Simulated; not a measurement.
# Preparing GaBO3 (R-3c) as a host crystal, part 3 of 3

Aim: the runs on the perfect crystal GaBO3 (R-3c) that a defect calculation needs first.

Plane-wave PAW DFT, PBEsol; relaxation of the host's cell and atoms (the session's first sound run).

So far. Step 3 (Dielectric tensors of the host): The principal values of the electronic dielectric tensor are 3.48, 3.90 and 3.90. The principal values of the static dielectric tensor are 10.39, 10.39 and 11.08.

### 7. Defect free supercell relaxed from displaced atoms

This step: plane-wave PAW DFT, PBEsol; relaxation of the defect-free supercell from random displacements, a test of the host's stability.

pristine.rattled/input.yaml reads:

```yaml
crystal:
  lattice:
    - [4.584904614, 2.6470959131, 9.4498453324]
    - [-4.584904614, 2.6470959131, 9.4498453324]
    - [0.0, -5.2941918261, 9.4498453324]
  atoms:
    - { symbol: Ga, position: [0.25, 0.25, 0.25] }
    - { symbol: Ga, position: [0.0, 0.0, 0.0] }
    - { symbol: B, position: [0.125, 0.125, 0.125] }
    - { symbol: B, position: [0.375, 0.375, 0.375] }
    - { symbol: O, position: [0.474461536, 0.275538464, 0.125] }
    - { symbol: O, position: [0.125, 0.474461536, 0.275538464] }
    - { symbol: O, position: [0.275538464, 0.125, 0.474461536] }
    - { symbol: O, position: [0.375, 0.025538464, 0.224461536] }
    - { symbol: O, position: [0.224461536, 0.375, 0.025538464] }
    - { symbol: O, position: [0.025538464, 0.224461536, 0.375] }
    - { symbol: Ga, position: [0.25, 0.25, 0.75] }
    - { symbol: Ga, position: [0.0, 0.0, 0.5] }
    - { symbol: B, position: [0.125, 0.125, 0.625] }
    - { symbol: B, position: [0.375, 0.375, 0.875] }
    - { symbol: O, position: [0.474461536, 0.275538464, 0.625] }
    - { symbol: O, position: [0.125, 0.474461536, 0.775538464] }
    - { symbol: O, position: [0.275538464, 0.125, 0.974461536] }
    - { symbol: O, position: [0.375, 0.025538464, 0.724461536] }
    - { symbol: O, position: [0.224461536, 0.375, 0.525538464] }
    - { symbol: O, position: [0.025538464, 0.224461536, 0.875] }
    - { symbol: Ga, position: [0.25, 0.75, 0.25] }
    - { symbol: Ga, position: [0.0, 0.5, 0.0] }
    - { symbol: B, position: [0.125, 0.625, 0.125] }
    - { symbol: B, position: [0.375, 0.875, 0.375] }
    - { symbol: O, position: [0.474461536, 0.775538464, 0.125] }
    - { symbol: O, position: [0.125, 0.974461536, 0.275538464] }
    - { symbol: O, position: [0.275538464, 0.625, 0.474461536] }
    - { symbol: O, position: [0.375, 0.525538464, 0.224461536] }
    - { symbol: O, position: [0.224461536, 0.875, 0.025538464] }
    - { symbol: O, position: [0.025538464, 0.724461536, 0.375] }
    - { symbol: Ga, position: [0.25, 0.75, 0.75] }
    - { symbol: Ga, position: [0.0, 0.5, 0.5] }
    - { symbol: B, position: [0.125, 0.625, 0.625] }
    - { symbol: B, position: [0.375, 0.875, 0.875] }
    - { symbol: O, position: [0.474461536, 0.775538464, 0.625] }
    - { symbol: O, position: [0.125, 0.974461536, 0.775538464] }
    - { symbol: O, position: [0.275538464, 0.625, 0.974461536] }
    - { symbol: O, position: [0.375, 0.525538464, 0.724461536] }
    - { symbol: O, position: [0.224461536, 0.875, 0.525538464] }
    - { symbol: O, position: [0.025538464, 0.724461536, 0.875] }
    - { symbol: Ga, position: [0.75, 0.25, 0.25] }
    - { symbol: Ga, position: [0.5, 0.0, 0.0] }
    - { symbol: B, position: [0.625, 0.125, 0.125] }
    - { symbol: B, position: [0.875, 0.375, 0.375] }
    - { symbol: O, position: [0.974461536, 0.275538464, 0.125] }
    - { symbol: O, position: [0.625, 0.474461536, 0.275538464] }
    - { symbol: O, position: [0.775538464, 0.125, 0.474461536] }
    - { symbol: O, position: [0.875, 0.025538464, 0.224461536] }
    - { symbol: O, position: [0.724461536, 0.375, 0.025538464] }
    - { symbol: O, position: [0.525538464, 0.224461536, 0.375] }
    - { symbol: Ga, position: [0.75, 0.25, 0.75] }
    - { symbol: Ga, position: [0.5, 0.0, 0.5] }
    - { symbol: B, position: [0.625, 0.125, 0.625] }
    - { symbol: B, position: [0.875, 0.375, 0.875] }
    - { symbol: O, position: [0.974461536, 0.275538464, 0.625] }
    - { symbol: O, position: [0.625, 0.474461536, 0.775538464] }
    - { symbol: O, position: [0.775538464, 0.125, 0.974461536] }
    - { symbol: O, position: [0.875, 0.025538464, 0.724461536] }
    - { symbol: O, position: [0.724461536, 0.375, 0.525538464] }
    - { symbol: O, position: [0.525538464, 0.224461536, 0.875] }
    - { symbol: Ga, position: [0.75, 0.75, 0.25] }
    - { symbol: Ga, position: [0.5, 0.5, 0.0] }
    - { symbol: B, position: [0.625, 0.625, 0.125] }
    - { symbol: B, position: [0.875, 0.875, 0.375] }
    - { symbol: O, position: [0.974461536, 0.775538464, 0.125] }
    - { symbol: O, position: [0.625, 0.974461536, 0.275538464] }
    - { symbol: O, position: [0.775538464, 0.625, 0.474461536] }
    - { symbol: O, position: [0.875, 0.525538464, 0.224461536] }
    - { symbol: O, position: [0.724461536, 0.875, 0.025538464] }
    - { symbol: O, position: [0.525538464, 0.724461536, 0.375] }
    - { symbol: Ga, position: [0.75, 0.75, 0.75] }
    - { symbol: Ga, position: [0.5, 0.5, 0.5] }
    - { symbol: B, position: [0.625, 0.625, 0.625] }
    - { symbol: B, position: [0.875, 0.875, 0.875] }
    - { symbol: O, position: [0.974461536, 0.775538464, 0.625] }
    - { symbol: O, position: [0.625, 0.974461536, 0.775538464] }
    - { symbol: O, position: [0.775538464, 0.625, 0.974461536] }
    - { symbol: O, position: [0.875, 0.525538464, 0.724461536] }
    - { symbol: O, position: [0.724461536, 0.875, 0.525538464] }
    - { symbol: O, position: [0.525538464, 0.724461536, 0.875] }
basis:
  ecutwfc: 420
  xc_grid: 2
hamiltonian:
  xc: pbesol
kpoints:
  mp_grid: { grid: [1, 1, 1], shift: [0.25, 0.25, 0.25] }
scf:
  occupations: { method: fermi_dirac, width: 0.01 }
  max_iter: 80
output:
  forces: true
relax:
  f_tol: 0.01
  max_steps: 120
  random_displacement: { amplitude: 0.08, seed: 6916 }
checkpoint:
  write: "../pristine.rattled.run"
  compress: false
  write_wavefunctions: false
  write_every: 100000
```

Started as:

```bash
> dft run input.yaml --threads 4 --pin off --max-ram 14131MiB --backend cpu --events-out ev --progress --plain --runs-dir out
```

Numbers of over 12 decimals in the logs are rounded to 6 here.

The log of the run:

```text
[...]
Crystal: 80 atoms, lattice volume = 688.139 Å³
Basis set: ecut = 420 eV, 13447 PW (Γ), exchange–correlation on 150×150×150 points (8 copies of the dense FFT grid, shifted against one another)
Bands: 352, of which v1, the nominal top of the filled ones, is band 272 counted from 1 (271 counted from 0)
Symmetry: 1 space group operations
k-points: 1
[...]
SCF iter   1: F=—  HF=-89301.096211 eV  |F-HF|=—  |Δ(HF+E_count)|=         —  Δρ=1.47e-2  dr2=1.08e0  ethr=1.77e-3  ⟨swp⟩=6.0  Hψ=1257  notcnv=0  defer=62
[...]
SCF iter   7: F=-89300.784529 eV  HF=-89300.784529 eV  |F-HF|=6.70e-7  |Δ(HF+E_count)|=   7.64e-7  Δρ=1.39e-5  dr2=8.86e-7  ethr=4.60e-10  ⟨swp⟩=4.0  Hψ=1024  notcnv=0
SCF 1 converged in 7 iterations: F = -89300.784529 eV  dr2 = 8.86e-7
[...]
relax step   1: F+E_penalty+E_count = -89300.78452883 eV  Δ(F+E_penalty+E_count) = +0.000e0 eV  max|allowed force component| = 5.728e0 eV/Å  Δτ_max = 0.0000 Å  (7 SCF iters, dr2 threshold 2.50e-6 eV, accepted)
[...]
relax step   2: F+E_penalty+E_count = -89304.79673713 eV  Δ(F+E_penalty+E_count) = -4.012e0 eV  max|allowed force component| = 3.253e0 eV/Å  Δτ_max = 0.1248 Å  (6 SCF iters, dr2 threshold 1.00e-4 eV, accepted)
relax step   3: F+E_penalty+E_count = -89306.69166735 eV  Δ(F+E_penalty+E_count) = -1.895e0 eV  max|allowed force component| = 6.444e-2 eV/Å  Δτ_max = 0.0951 Å  (6 SCF iters, dr2 threshold 1.00e-4 eV, accepted)
relax step   4: F+E_penalty+E_count = -89306.69550347 eV  Δ(F+E_penalty+E_count) = -3.836e-3 eV  max|allowed force component| = 1.929e-3 eV/Å  Δτ_max = 0.0083 Å  (6 SCF iters, dr2 threshold 2.60e-7 eV, accepted)
[...]
SCF iter   2: F=-89306.695504 eV  HF=-89306.695504 eV  |F-HF|=5.79e-9  |Δ(HF+E_count)|=   1.21e-8  Δρ=2.45e-6  dr2=4.59e-8  ethr=1.84e-11  ⟨swp⟩=2.0  Hψ=1118  notcnv=0
SCF 5 converged in 2 iterations: F = -89306.695504 eV  dr2 = 4.59e-8
relax step   5: F+E_penalty+E_count = -89306.69550356 eV  Δ(F+E_penalty+E_count) = -8.679e-8 eV  max|allowed force component| = 1.929e-3 eV/Å  Δτ_max = 0.0000 Å  (2 SCF iters, accepted)
SCF converged after 2 iterations
Free energy (F): -89306.695504 eV
[...]
Internal energy: -89306.695504 eV  (E = F + TS)
E sigma→0 (E₀):  -89306.695504 eV
Fermi energy:    9.714014 eV
[...]
--- Forces (eV/Å), atoms counted from 1 ---
  atom   1  Ga    -0.00011431    -0.00065940    -0.00012880
  atom   2  Ga    -0.00024779     0.00106087    -0.00112475
  atom   3  B     -0.00011216    -0.00056751     0.00000693
  atom   4  B      0.00071659    -0.00148748    -0.00050933
  atom   5  O     -0.00128273    -0.00038237    -0.00078153
  atom   6  O      0.00079176    -0.00125362    -0.00086805
  atom   7  O     -0.00091374     0.00032559     0.00089208
  atom   8  O     -0.00103691     0.00053189    -0.00032795
  atom   9  O     -0.00019180     0.00000963     0.00025259
  atom  10  O     -0.00095415    -0.00032967     0.00091649
  atom  11  Ga     0.00095723     0.00038157     0.00005938
  atom  12  Ga     0.00031805     0.00063269     0.00116111
  atom  13  B     -0.00059451    -0.00050037    -0.00020942
  atom  14  B      0.00013915     0.00069844     0.00000149
  atom  15  O     -0.00083191    -0.00066437     0.00009387
  atom  16  O      0.00030661    -0.00019776    -0.00076431
  atom  17  O      0.00069927     0.00012469    -0.00034628
  atom  18  O      0.00038765    -0.00005745    -0.00019353
  atom  19  O      0.00059980    -0.00090346     0.00006569
  atom  20  O      0.00123614     0.00018767    -0.00023435
  atom  21  Ga    -0.00069521    -0.00070070    -0.00018854
  atom  22  Ga     0.00022156     0.00047505     0.00170241
  atom  23  B      0.00015944     0.00106996    -0.00045891
  atom  24  B      0.00029107    -0.00001812    -0.00013012
  atom  25  O     -0.00036796    -0.00031947    -0.00078125
  atom  26  O      0.00027646    -0.00015803     0.00064768
  atom  27  O      0.00103458     0.00002151     0.00038437
  atom  28  O     -0.00053495     0.00022588    -0.00035596
  atom  29  O     -0.00020619    -0.00176004     0.00038419
  atom  30  O      0.00045630     0.00025503    -0.00010963
  atom  31  Ga     0.00072172     0.00033066    -0.00011112
  atom  32  Ga    -0.00007167     0.00022996     0.00070195
  atom  33  B      0.00072274    -0.00076580    -0.00028523
  atom  34  B     -0.00069004     0.00030441     0.00039535
  atom  35  O     -0.00005878     0.00020536     0.00043005
  atom  36  O     -0.00023691    -0.00054879    -0.00001326
  atom  37  O      0.00007607     0.00183704    -0.00028651
  atom  38  O     -0.00040968    -0.00008509     0.00012633
  atom  39  O      0.00012152     0.00073931    -0.00024172
  atom  40  O     -0.00027581     0.00082231    -0.00019835
[...]
atom  69  O     -0.00023388    -0.00049884    -0.00043072
  atom  70  O     -0.00021229    -0.00027368    -0.00028759
  atom  71  Ga     0.00024397    -0.00051524     0.00062853
  atom  72  Ga    -0.00079530     0.00083422     0.00098489
  atom  73  B     -0.00013729    -0.00100548     0.00007445
  atom  74  B      0.00058111     0.00044346     0.00051072
  atom  75  O     -0.00107473    -0.00024815     0.00051865
  atom  76  O      0.00009727    -0.00009697    -0.00015338
  atom  77  O      0.00062574     0.00085800    -0.00018048
  atom  78  O      0.00049076     0.00008420    -0.00105611
  atom  79  O      0.00016843    -0.00167254     0.00036300
  atom  80  O      0.00020878     0.00020703    -0.00051876
  max |Σ_I F_I| component: 1.89e-4 eV/Å
--- Relaxed structure (5 steps of the walk, 5 accepted, 0 SCFs on fresh bases) ---
  F+E_penalty+E_count = -89306.69550356 eV   max|allowed force component| = 1.929e-3 eV/Å
  atoms:
    - { symbol: Ga, position: [0.250050, 0.249830, 0.250552] }
    - { symbol: Ga, position: [4.921030748997803e-5, -0.000159, 0.000566] }
    - { symbol: B, position: [0.125036, 0.124828, 0.125567] }
    - { symbol: B, position: [0.375041, 0.374853, 0.375545] }
    - { symbol: O, position: [0.474433, 0.275454, 0.125560] }
    - { symbol: O, position: [0.125045, 0.474215, 0.276193] }
    - { symbol: O, position: [0.275667, 0.124818, 0.474927] }
    - { symbol: O, position: [0.375053, 0.025428, 0.224961] }
    - { symbol: O, position: [0.224414, 0.374813, 0.026204] }
    - { symbol: O, position: [0.025675, 0.224177, 0.375560] }
    - { symbol: Ga, position: [0.250025, 0.249849, 0.750560] }
    - { symbol: Ga, position: [3.6656350896169254e-5, -0.000188, 0.500577] }
    - { symbol: B, position: [0.125042, 0.124835, 0.625554] }
    - { symbol: B, position: [0.375041, 0.374812, 0.875582] }
    - { symbol: O, position: [0.474415, 0.275449, 0.625564] }
    - { symbol: O, position: [0.125047, 0.474214, 0.776190] }
    - { symbol: O, position: [0.275658, 0.124844, 0.974941] }
    - { symbol: O, position: [0.375045, 0.025472, 0.724918] }
    - { symbol: O, position: [0.224412, 0.374857, 0.526168] }
    - { symbol: O, position: [0.025663, 0.224230, 0.875556] }
    - { symbol: Ga, position: [0.250055, 0.749835, 0.250547] }
    - { symbol: Ga, position: [2.0608798338539458e-5, 0.499810, 0.000583] }
    - { symbol: B, position: [0.125034, 0.624842, 0.125578] }
    - { symbol: B, position: [0.375042, 0.874808, 0.375590] }
    - { symbol: O, position: [0.474421, 0.775444, 0.125573] }
    - { symbol: O, position: [0.125041, 0.974198, 0.276186] }
    - { symbol: O, position: [0.275663, 0.624838, 0.474936] }
    - { symbol: O, position: [0.375061, 0.525467, 0.224918] }
    - { symbol: O, position: [0.224429, 0.874846, 0.026161] }
    - { symbol: O, position: [0.025672, 0.724212, 0.375560] }
    - { symbol: Ga, position: [0.250023, 0.749824, 0.750590] }
    - { symbol: Ga, position: [3.489076701512772e-5, 0.499836, 0.500563] }
    - { symbol: B, position: [0.125043, 0.624838, 0.625560] }
    - { symbol: B, position: [0.375050, 0.874841, 0.875539] }
    - { symbol: O, position: [0.474408, 0.775455, 0.625566] }
    - { symbol: O, position: [0.125049, 0.974215, 0.776183] }
    - { symbol: O, position: [0.275662, 0.624824, 0.974956] }
    - { symbol: O, position: [0.375048, 0.525435, 0.724955] }
    - { symbol: O, position: [0.224412, 0.874807, 0.526214] }
    - { symbol: O, position: [0.025660, 0.724180, 0.875600] }
    - { symbol: Ga, position: [0.750019, 0.249816, 0.250594] }
    - { symbol: Ga, position: [0.500041, -0.000190, 0.000583] }
    - { symbol: B, position: [0.625055, 0.124831, 0.125556] }
    - { symbol: B, position: [0.875044, 0.374799, 0.375577] }
    - { symbol: O, position: [0.974398, 0.275443, 0.125582] }
    - { symbol: O, position: [0.625039, 0.474190, 0.276200] }
    - { symbol: O, position: [0.775664, 0.124807, 0.474962] }
    - { symbol: O, position: [0.875060, 0.025467, 0.224927] }
    - { symbol: O, position: [0.724417, 0.374835, 0.026189] }
    - { symbol: O, position: [0.525654, 0.224210, 0.375564] }
    - { symbol: Ga, position: [0.750040, 0.249820, 0.750572] }
    - { symbol: Ga, position: [0.500030, -0.000160, 0.500550] }
    - { symbol: B, position: [0.625031, 0.124822, 0.625582] }
    - { symbol: B, position: [0.875040, 0.374853, 0.875564] }
    - { symbol: O, position: [0.974416, 0.275468, 0.625548] }
    - { symbol: O, position: [0.625046, 0.474206, 0.776180] }
    - { symbol: O, position: [0.775683, 0.124834, 0.974933] }
    - { symbol: O, position: [0.875057, 0.025434, 0.724959] }
    - { symbol: O, position: [0.724420, 0.374799, 0.526201] }
    - { symbol: O, position: [0.525670, 0.224185, 0.875585] }
    - { symbol: Ga, position: [0.750043, 0.749818, 0.250573] }
    - { symbol: Ga, position: [0.500062, 0.499831, 0.000539] }
    - { symbol: B, position: [0.625037, 0.624808, 0.125570] }
    - { symbol: B, position: [0.875055, 0.874839, 0.375554] }
    - { symbol: O, position: [0.974415, 0.775474, 0.125569] }
    - { symbol: O, position: [0.625055, 0.974200, 0.276180] }
    - { symbol: O, position: [0.775664, 0.624835, 0.474941] }
    - { symbol: O, position: [0.875053, 0.525435, 0.224955] }
    - { symbol: O, position: [0.724415, 0.874822, 0.026206] }
    - { symbol: O, position: [0.525671, 0.724183, 0.375585] }
    - { symbol: Ga, position: [0.750036, 0.749846, 0.750546] }
    - { symbol: Ga, position: [0.500036, 0.499810, 0.500582] }
    - { symbol: B, position: [0.625037, 0.624836, 0.625557] }
    - { symbol: B, position: [0.875040, 0.874813, 0.875586] }
    - { symbol: O, position: [0.974414, 0.775454, 0.625564] }
    - { symbol: O, position: [0.625035, 0.974199, 0.776206] }
    - { symbol: O, position: [0.775657, 0.624824, 0.974946] }
    - { symbol: O, position: [0.875042, 0.525477, 0.724937] }
    - { symbol: O, position: [0.724418, 0.874851, 0.526163] }
    - { symbol: O, position: [0.525673, 0.724216, 0.875550] }
```

The job ended after 59 s (4 threads of Arm Neoverse V1, shared host; peak memory 1.6 GiB; 3.7 min of CPU time).

The steps of the relaxation:

```
step  energy less that of the first step (eV)  largest force component (eV/Å)
   1                                   0.0000                          5.7279
   2                                  -4.0122                          3.2528
   3                                  -5.9071                          0.0644
   4                                  -5.9110                          0.0019
   5                                  -5.9110                          0.0019
```

The relaxation ends 74 meV an atom lower than the displaced start, with a largest force component of 0.0019 eV/Å.

### 8. Results

```json
{"primitive cell vectors, lengths": "5.416, 5.416, 5.416 Å", "electronic dielectric constant": "principal values (3.48, 3.90, 3.90)", "static dielectric constant": "principal values (10.39, 10.39, 11.08)", "gap on the k-mesh of the response run (PBEsol)": "4.16 eV", "supercell relaxed in its symmetry less the displaced and relaxed one": "0.000 eV", "energy an atom at one point at (¼, ¼, ¼) less that on the dense mesh": "0.011 eV"}
```

Step 7: The energy fell by 5.911 eV from the randomly displaced start; the atoms end within 0.005 Å of the sites as typed, once the mean shift is taken out. The displaced cell ends within 0.01 eV of the symmetric one relaxed in its symmetry, so no lower structure shows in this supercell. The k-mesh can miss the band edges, so this gap is an upper bound at this level. All at zero temperature.

[Logs are printed without paths, hosts, clocks, repeated set-up lines and the standing remarks that a program may print on its own settings, such as how far it seeks lower states.]

[Hosts, paths, dates, database ids (printed as entryN), source tags and the programs' standing remarks are cut or masked in the printed files.]

[Runs of the host that timed out are not shown.]

[For some hosts the program warned that the k-mesh of the response run may be too coarse for force constants and the static dielectric constant; such warnings are not always shown.]
